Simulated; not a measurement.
## Preparing BiBrO (P4/nmm) as a host crystal

Aim: the runs on the perfect crystal BiBrO (P4/nmm) that a defect calculation needs first.

Method: plane-wave PAW DFT, PBEsol; single point of the host's primitive cell on a dense mesh, in the first sound run; inputs show where later runs differ.

**1. Starting point**

It takes space group P4/nmm (No. 129, tetragonal). The conventional cell has a = 3.905 Å, b = 3.905 Å, c = 8.339 Å, α = 90.00°, β = 90.00°, γ = 90.00°. Nearest to Bi lie 4 O at 2.32 Å and 4 Br at 3.16 Å. Br has 4 Bi at 3.16 Å nearest. O has 4 Bi at 2.32 Å nearest. Farther neighbours and most contacts between anions are not listed.

**2. Primitive cell on a dense mesh**

A dense mesh gives the host's converged energy, against which the supercell's sampling is tested.

The input, dense/input.yaml:

```yaml
crystal:
  lattice:
    - [3.9050752115, 0.0, 0.0]
    - [0.0, 3.9050752115, 0.0]
    - [0.0, 0.0, 8.3389977327]
  atoms:
    - { symbol: Bi, position: [0.0, 0.5, 0.849602579] }
    - { symbol: Bi, position: [0.5, 0.0, 0.150397421] }
    - { symbol: Br, position: [0.5, 0.0, 0.6641212579] }
    - { symbol: Br, position: [0.0, 0.5, 0.3358787421] }
    - { symbol: O, position: [0.0, 0.0, 0.0] }
    - { symbol: O, position: [0.5, 0.5, 0.0] }
basis:
  ecutwfc: 420
  xc_grid: 2
hamiltonian:
  xc: pbesol
kpoints:
  mp_grid: { grid: [7, 7, 4] }
scf:
  occupations: { method: fermi_dirac, width: 0.01 }
  max_iter: 80
```

The run is started by

```bash
$ dft run input.yaml --threads 4 --pin off --max-ram 7536MiB --backend cpu --events-out ev --progress --plain --runs-dir out
```

Numbers of over 12 decimals in the logs are rounded to 6 here.

The log of the run:

```text
Engine: dft, x86_64-unknown-linux-gnu
Pseudopotentials: kind: paw
Pseudopotential: Bi, paw, valence charge 15, recommended cutoff 420 eV (normal), Bi.paw
Pseudopotential: Br, paw, valence charge 7, recommended cutoff 420 eV (normal), Br.paw
Pseudopotential: O, paw, valence charge 6, recommended cutoff 420 eV (normal), O.paw
Functional definition: PBEsol
  exchange = pbesol_x
  correlation = pbesol_c
Crystal: 6 atoms, lattice volume = 127.166 Å³
Basis set: ecut = 420 eV, 2507 PW (Γ), exchange–correlation on 54×54×120 points (8 copies of the dense FFT grid, shifted against one another)
Bands: 34, of which v1, the nominal top of the filled ones, is band 28 counted from 1 (27 counted from 0)
Symmetry: 16 space group operations
Space group: P4/nmm (ITA 129), of the structure as read, at distance tolerance 5.0e-5 Å
k-points: 30 of 196
Non-local potential: Bi, projectors of the file, l = 0: 2, l = 1: 2, l = 2: 2, l = 3: 2
Non-local potential: Br, projectors of the file, l = 0: 2, l = 1: 2, l = 2: 2
Non-local potential: O, projectors of the file, l = 0: 2, l = 1: 2, l = 2: 1
PAW form: soft (Blöchl's): semilocal exchange-correlation on the pseudo side does not see the compensation charge
PAW frozen core: Bi, regenerated for the run's functional, and the local potential with it (the file was generated under x = pbe(κ = 0.804, μ = 0.219515), c = pbe(β = 0.066725))
PAW frozen core: Br, regenerated for the run's functional, and the local potential with it (the file was generated under x = pbe(κ = 0.804, μ = 0.219515), c = pbe(β = 0.066725))
PAW frozen core: O, regenerated for the run's functional, and the local potential with it (the file was generated under x = pbe(κ = 0.804, μ = 0.219515), c = pbe(β = 0.066725))
PAW one-centre angular grid: Bi, 590 points (default); XC on 64 Gauss nodes
PAW one-centre angular grid: Br, 110 points (default); XC on 64 Gauss nodes
PAW one-centre angular grid: O, 110 points (default); XC on 64 Gauss nodes
Initial density: superposition of atomic densities (neutral atoms: chi_scale 0, normalization atom), corrected by the library's trained network
Initial wavefunctions: pseudopotential atomic-orbital guess
Functional: x = pbesol(κ = 0.804, μ = 0.123457), c = pbesol(β = 0.046)
SCF iter   1: F=—  HF=-31080.616685 eV  |F-HF|=—  |Δ(HF+E_count)|=         —  Δρ=1.02e-2  dr2=1.19e-1  ethr=1.77e-3  ⟨swp⟩=7.1  Hψ=4827  notcnv=0
preconditioner: auto → Resta (q_TF=auto, 2.380 Å⁻¹)  ε∞=3.3  [insulator: Δε(μ)=2.052 eV  Ē_g=16.374 eV  σ=0.010 eV  W_gap=1.00  n_scr=30 (ndim 8)  ℏωp=24.6 eV  f_vac=0.023  D(μ)=0.00/eV (n_scr^D=0)  ε∞_Penn≈3.3]
SCF iter   2: F=—  HF=-31080.595330 eV  |F-HF|=—  |Δ(HF+E_count)|=   2.14e-2  Δρ=4.95e-3  dr2=4.25e-2  ethr=2.13e-4  ⟨swp⟩=2.0  Hψ=1929  notcnv=0  defer=51
SCF iter   3: F=—  HF=-31080.588736 eV  |F-HF|=—  |Δ(HF+E_count)|=   6.59e-3  Δρ=1.31e-3  dr2=2.18e-3  ethr=7.58e-5  ⟨swp⟩=2.3  Hψ=1469  notcnv=0  defer=21
automatic band count: iteration 3 solves 33 bands in place of 34: the levels show a gap, and the empty bands left out lie too high to hold charge; the band table lists the bands solved (type scf.n_extra_bands for more)
SCF iter   4: F=—  HF=-31080.588535 eV  |F-HF|=—  |Δ(HF+E_count)|=   2.01e-4  Δρ=4.31e-4  dr2=1.63e-4  ethr=3.90e-6  ⟨swp⟩=2.9  Hψ=1528  notcnv=0  defer=21
SCF iter   5: F=—  HF=-31080.588615 eV  |F-HF|=—  |Δ(HF+E_count)|=   8.05e-5  Δρ=1.05e-4  dr2=1.31e-5  ethr=2.91e-7  ⟨swp⟩=2.5  Hψ=1705  notcnv=0  defer=21
SCF iter   6: F=—  HF=-31080.588572 eV  |F-HF|=—  |Δ(HF+E_count)|=   4.33e-5  Δρ=1.72e-5  dr2=4.16e-7  ethr=2.34e-8  ⟨swp⟩=2.0  Hψ=1495  notcnv=0  defer=21
SCF iter   7: F=-31080.588572 eV  HF=-31080.588572 eV  |F-HF|=1.38e-8  |Δ(HF+E_count)|=   4.00e-7  Δρ=4.08e-6  dr2=1.85e-8  ethr=2.27e-10  ⟨swp⟩=3.4  Hψ=2453  notcnv=0
SCF 1 converged in 7 iterations: F = -31080.588572 eV  dr2 = 1.85e-8
  greatest PAW one-centre occupation: 0.991 electrons in one spin orbital (limit 2), on the Bi atom at site 1 (counted from 0), in its partial waves of l = 2
SCF converged after 7 iterations
Free energy (F): -31080.588572 eV
Harris-Foulkes:  -31080.588572 eV  (|F-HF|=1.38e-8)
Internal energy: -31080.588572 eV  (E = F + TS)
E sigma→0 (E₀):  -31080.588572 eV
Fermi energy:    8.153396 eV
--- Per-component energies (eV) ---
  E_band       = -249.778055
  E_kinetic    = 1218.275243
  E_local      = -5799.821169  (includes V_loc(G=0)·N_el)
  E_nonlocal   = 1370.479652
  E_hartree    = 2158.373365
  E_xc         = -971.449672
  E_vxc        = -685.380294  (∫ρ·V_xc dr)
  E_paw        = -25729.149965  (= ΣΔE_a)
  E_vpaw       = -670.085162  (= ΣTr[D̂ρ^β])
  E_aug_tail   = 0.003960  (compensation charges beyond the density's cutoff)
  E_ewald      = -3327.734608
  E_core_change = 0.434621  (= ΣΔE_core)
  E_smearing   = -0.000000  (= −TS)
  E_closure    = -0.000000  (closes the sum)
  Σ components = -31080.588572   (vs F -31080.588572, Δ=0.00e0)
```

The job ended after 1.6 s (4 threads of Intel Xeon Platinum 8488C (Sapphire Rapids), shared host; peak memory 0.54 GiB).

**3. Self-consistent run**

This step: plane-wave PAW DFT, PBEsol; single point of the defect-free supercell, a test of its k-points.

System of this step: BiBrO (P4/nmm). The structure is tetragonal, space group P4/nmm (No. 129). Conventional cell: a = 3.905 Å, b = 3.905 Å, c = 8.339 Å, α = 90.00°, β = 90.00°, γ = 90.00°. Nearest to Bi lie 4 O at 2.32 Å and 4 Br at 3.16 Å. Nearest to Br lie 4 Bi at 3.16 Å. Nearest to O lie 4 Bi at 2.32 Å. Farther neighbours and most contacts between anions are not listed.

The input, pristine.sampling/input.yaml:

```yaml
crystal:
  lattice:
    - [7.8101504229, 0.0, 0.0]
    - [0.0, 7.8101504229, 0.0]
    - [0.0, 0.0, 8.3389977327]
  atoms:
    - { symbol: Bi, position: [0.0, 0.25, 0.849602579] }
    - { symbol: Bi, position: [0.25, 0.0, 0.150397421] }
    - { symbol: Br, position: [0.25, 0.0, 0.6641212579] }
    - { symbol: Br, position: [0.0, 0.25, 0.3358787421] }
    - { symbol: O, position: [0.0, 0.0, 0.0] }
    - { symbol: O, position: [0.25, 0.25, 0.0] }
    - { symbol: Bi, position: [0.0, 0.75, 0.849602579] }
    - { symbol: Bi, position: [0.25, 0.5, 0.150397421] }
    - { symbol: Br, position: [0.25, 0.5, 0.6641212579] }
    - { symbol: Br, position: [0.0, 0.75, 0.3358787421] }
    - { symbol: O, position: [0.0, 0.5, 0.0] }
    - { symbol: O, position: [0.25, 0.75, 0.0] }
    - { symbol: Bi, position: [0.5, 0.25, 0.849602579] }
    - { symbol: Bi, position: [0.75, 0.0, 0.150397421] }
    - { symbol: Br, position: [0.75, 0.0, 0.6641212579] }
    - { symbol: Br, position: [0.5, 0.25, 0.3358787421] }
    - { symbol: O, position: [0.5, 0.0, 0.0] }
    - { symbol: O, position: [0.75, 0.25, 0.0] }
    - { symbol: Bi, position: [0.5, 0.75, 0.849602579] }
    - { symbol: Bi, position: [0.75, 0.5, 0.150397421] }
    - { symbol: Br, position: [0.75, 0.5, 0.6641212579] }
    - { symbol: Br, position: [0.5, 0.75, 0.3358787421] }
    - { symbol: O, position: [0.5, 0.5, 0.0] }
    - { symbol: O, position: [0.75, 0.75, 0.0] }
basis:
  ecutwfc: 420
  xc_grid: 2
hamiltonian:
  xc: pbesol
kpoints:
  mp_grid: { grid: [1, 1, 1] }
scf:
  occupations: { method: fermi_dirac, width: 0.01 }
  max_iter: 80
```

The log of the run:

```text
[...]
Crystal: 24 atoms, lattice volume = 508.666 Å³
Basis set: ecut = 420 eV, 9907 PW (Γ), exchange–correlation on 108×108×120 points (8 copies of the dense FFT grid, shifted against one another)
Bands: 136, of which v1, the nominal top of the filled ones, is band 112 counted from 1 (111 counted from 0)
Symmetry: 64 space group operations
[...]
k-points: 1
[...]
SCF iter   1: F=—  HF=-124320.707808 eV  |F-HF|=—  |Δ(HF+E_count)|=         —  Δρ=8.77e-3  dr2=3.09e-1  ethr=1.77e-3  ⟨swp⟩=8.0  Hψ=588  notcnv=0
[...]
SCF iter   7: F=-124320.634356 eV  HF=-124320.634356 eV  |F-HF|=7.04e-9  |Δ(HF+E_count)|=   1.19e-6  Δρ=3.01e-6  dr2=5.92e-8  ethr=2.27e-10  ⟨swp⟩=4.0  Hψ=357  notcnv=0
SCF 1 converged in 7 iterations: F = -124320.634356 eV  dr2 = 5.92e-8
[...]
SCF converged after 7 iterations
Free energy (F): -124320.634356 eV
[...]
Internal energy: -124320.634356 eV  (E = F + TS)
E sigma→0 (E₀):  -124320.634356 eV
Fermi energy:    8.192501 eV
[...]
```

Wall time 1.6 s (4 threads); peak memory 0.61 GiB.

This step gave:

```yaml
energy_over_dense_mesh: 0.07166 eV/atom
```

**4. Defect free supercell relaxed from its symmetric sites**

This cell, the one that will hold the defects, is built from the relaxed host. Its coarser k-points can move the atoms a little, so it is relaxed from the symmetric sites, as the reference for the test of stability.

This step: plane-wave PAW DFT, PBEsol; relaxation of the defect-free supercell from its symmetric sites.

pristine.symmetric/input.yaml, as its differences from pristine.sampling/input.yaml of step 3:

```diff
@@ -40 +40,12 @@
   max_iter: 80
+output:
+  forces: true
+relax:
+  f_tol: 0.01
+  max_steps: 60
+  escape_saddle: false
+checkpoint:
+  write: "../pristine.symmetric.run"
+  compress: false
+  write_wavefunctions: false
+  write_every: 100000
```

The log of the run:

```text
[... repeated set-up lines and file paths are left out, and long positions are rounded to six places ...]
[...]
Crystal: 24 atoms, lattice volume = 508.666 Å³
Basis set: ecut = 420 eV, 9907 PW (Γ), exchange–correlation on 108×108×120 points (8 copies of the dense FFT grid, shifted against one another)
Bands: 136, of which v1, the nominal top of the filled ones, is band 112 counted from 1 (111 counted from 0)
Symmetry: 64 space group operations
[...]
k-points: 1
[...]
SCF iter   1: F=—  HF=-124320.707808 eV  |F-HF|=—  |Δ(HF+E_count)|=         —  Δρ=8.77e-3  dr2=3.09e-1  ethr=1.77e-3  ⟨swp⟩=8.0  Hψ=588  notcnv=0
[...]
SCF iter   6: F=-124320.634355 eV  HF=-124320.634355 eV  |F-HF|=8.29e-7  |Δ(HF+E_count)|=   1.43e-5  Δρ=1.77e-5  dr2=1.42e-6  ethr=1.12e-9  ⟨swp⟩=5.0  Hψ=575  notcnv=0
SCF 1 converged in 6 iterations: F = -124320.634355 eV  dr2 = 1.42e-6
[...]
relax step   1: F+E_penalty+E_count = -124320.63435537 eV  Δ(F+E_penalty+E_count) = +0.000e0 eV  max|allowed force component| = 3.501e-1 eV/Å  Δτ_max = 0.0000 Å  (6 SCF iters, dr2 threshold 2.50e-6 eV, accepted)
[... the SCF cycles and remarks between the steps are left out from here to the last step ...]
relax step   2: F+E_penalty+E_count = -124320.62817401 eV  Δ(F+E_penalty+E_count) = +6.181e-3 eV  max|allowed force component| = 3.923e-1 eV/Å  Δτ_max = 0.0406 Å  (5 SCF iters, dr2 threshold 7.66e-6 eV, rejected (line search))
SCF iter   1: F=—  HF=-124320.663472 eV  |F-HF|=—  |Δ(HF+E_count)|=         —  Δρ=1.81e-3  dr2=1.00e-2  ethr=4.49e-5  ⟨swp⟩=6.0  Hψ=334  notcnv=0  defer=20
[...]
SCF iter   7: F=-124320.661280 eV  HF=-124320.661280 eV  |F-HF|=4.53e-9  |Δ(HF+E_count)|=   1.12e-7  Δρ=1.36e-6  dr2=8.48e-9  ethr=4.46e-11  ⟨swp⟩=5.0  Hψ=483  notcnv=0
SCF 3 converged in 7 iterations: F = -124320.661280 eV  dr2 = 8.48e-9
relax step   3: F+E_penalty+E_count = -124320.66128043 eV  Δ(F+E_penalty+E_count) = -2.693e-2 eV  max|allowed force component| = 7.166e-3 eV/Å  Δτ_max = 0.0198 Å  (7 SCF iters, accepted)
SCF converged after 7 iterations
Free energy (F): -124320.661280 eV
[...]
Internal energy: -124320.661280 eV  (E = F + TS)
E sigma→0 (E₀):  -124320.661280 eV
Fermi energy:    8.168424 eV
[...]
--- Forces (eV/Å), atoms counted from 1 ---
  atom   1  Bi    -0.00000000     0.00000000    -0.00716613
  atom   2  Bi     0.00000000     0.00000000     0.00716613
  atom   3  Br     0.00000000     0.00000000    -0.00115379
  atom   4  Br    -0.00000000     0.00000000     0.00115379
  atom   5  O     -0.00000000    -0.00000000    -0.00000000
  atom   6  O     -0.00000000    -0.00000000    -0.00000000
  atom   7  Bi     0.00000000     0.00000000    -0.00716613
  atom   8  Bi     0.00000000     0.00000000     0.00716613
  atom   9  Br     0.00000000    -0.00000000    -0.00115379
  atom  10  Br     0.00000000    -0.00000000     0.00115379
  atom  11  O      0.00000000    -0.00000000    -0.00000000
  atom  12  O      0.00000000    -0.00000000    -0.00000000
  atom  13  Bi    -0.00000000     0.00000000    -0.00716613
  atom  14  Bi    -0.00000000     0.00000000     0.00716613
  atom  15  Br     0.00000000     0.00000000    -0.00115379
  atom  16  Br     0.00000000    -0.00000000     0.00115379
  atom  17  O     -0.00000000     0.00000000     0.00000000
  atom  18  O     -0.00000000    -0.00000000    -0.00000000
  atom  19  Bi     0.00000000    -0.00000000    -0.00716613
  atom  20  Bi     0.00000000     0.00000000     0.00716613
  atom  21  Br     0.00000000    -0.00000000    -0.00115379
  atom  22  Br     0.00000000    -0.00000000     0.00115379
  atom  23  O      0.00000000     0.00000000     0.00000000
  atom  24  O     -0.00000000     0.00000000    -0.00000000
  max |Σ_I F_I| component: 2.60e-18 eV/Å
--- Relaxed structure (3 steps of the walk, 2 accepted, 0 SCFs on fresh bases) ---
  F+E_penalty+E_count = -124320.66128043 eV   max|allowed force component| = 7.166e-3 eV/Å
  atoms:
    - { symbol: Bi, position: [0, 0.25, 0.851974] }
    - { symbol: Bi, position: [0.25, 0, 0.148026] }
    - { symbol: Br, position: [0.25, 0, 0.664319] }
    - { symbol: Br, position: [0, 0.25, 0.335681] }
    - { symbol: O, position: [0, 0, 0] }
    - { symbol: O, position: [0.25, 0.25, 0] }
    - { symbol: Bi, position: [0, 0.750000, 0.851974] }
    - { symbol: Bi, position: [0.25, 0.5, 0.148026] }
    - { symbol: Br, position: [0.25, 0.5, 0.664319] }
    - { symbol: Br, position: [0, 0.750000, 0.335681] }
    - { symbol: O, position: [0, 0.5, 0] }
    - { symbol: O, position: [0.25, 0.750000, 0] }
    - { symbol: Bi, position: [0.5, 0.25, 0.851974] }
    - { symbol: Bi, position: [0.750000, 0, 0.148026] }
    - { symbol: Br, position: [0.750000, 0, 0.664319] }
    - { symbol: Br, position: [0.5, 0.25, 0.335681] }
    - { symbol: O, position: [0.5, 0, 0] }
    - { symbol: O, position: [0.750000, 0.25, 0] }
    - { symbol: Bi, position: [0.5, 0.750000, 0.851974] }
    - { symbol: Bi, position: [0.750000, 0.5, 0.148026] }
    - { symbol: Br, position: [0.750000, 0.5, 0.664319] }
    - { symbol: Br, position: [0.5, 0.750000, 0.335681] }
    - { symbol: O, position: [0.5, 0.5, 0] }
    - { symbol: O, position: [0.750000, 0.750000, 0] }
```

The job ended after 4.1 s (4 threads; peak memory 0.66 GiB).

Step by step:

```csv
step,energy less that of the first step (eV),largest force component (eV/Å)
1,0.0000,0.3501
2,0.0062,0.3923
3,-0.0269,0.0072
```

Relaxation step 2 was tried and not accepted.

Forces are held to the 64 operations that the run works with; a distortion that breaks them can't arise in this run.

The atoms that moved most (Å):

```csv
atom,dx,dy,dz,length
Bi2,0.000,0.000,-0.020,0.020
Bi8,0.000,0.000,-0.020,0.020
Bi14,0.000,0.000,-0.020,0.020
Bi20,0.000,0.000,-0.020,0.020
Bi13,0.000,0.000,0.020,0.020
Bi1,0.000,0.000,0.020,0.020
Bi19,0.000,0.000,0.020,0.020
Bi7,0.000,0.000,0.020,0.020
```

Final coordinates:

```xyz
24
Lattice="7.8102 0.0000 0.0000 0.0000 7.8102 0.0000 0.0000 0.0000 8.3390" Properties=species:S:1:pos:R:3 pbc="T T T"
Bi    0.0000    1.9525    7.1046
Bi    1.9525    0.0000    1.2344
Br    1.9525    0.0000    5.5398
Br    0.0000    1.9525    2.7992
O     0.0000    0.0000    0.0000
O     1.9525    1.9525    0.0000
Bi    0.0000    5.8576    7.1046
Bi    1.9525    3.9051    1.2344
Br    1.9525    3.9051    5.5398
Br    0.0000    5.8576    2.7992
O     0.0000    3.9051    0.0000
O     1.9525    5.8576    0.0000
Bi    3.9051    1.9525    7.1046
Bi    5.8576    0.0000    1.2344
Br    5.8576    0.0000    5.5398
Br    3.9051    1.9525    2.7992
O     3.9051    0.0000    0.0000
O     5.8576    1.9525    0.0000
Bi    3.9051    5.8576    7.1046
Bi    5.8576    3.9051    1.2344
Br    5.8576    3.9051    5.5398
Br    3.9051    5.8576    2.7992
O     3.9051    3.9051    0.0000
O     5.8576    5.8576    0.0000
```

The relaxation ends 1.1 meV an atom lower, with a largest force component of 0.0072 eV/Å.

(Part 1 of 2 ends here.)

[Logs are printed without paths, hosts, clocks, repeated set-up lines and the standing remarks that a program may print on its own settings, such as how far it seeks lower states.]

[Hosts, paths, dates, database ids (printed as entryN), source tags and the programs' standing remarks are cut or masked in the printed files.]

[Runs of the host that timed out are not shown.]

[For some hosts the program warned that the k-mesh of the response run may be too coarse for force constants and the static dielectric constant; such warnings are not always shown.]

[The program warned that the k-mesh of a response run behind this text may be too coarse: force constants, and the static dielectric constant and all else formed from them, are not shown converged.]
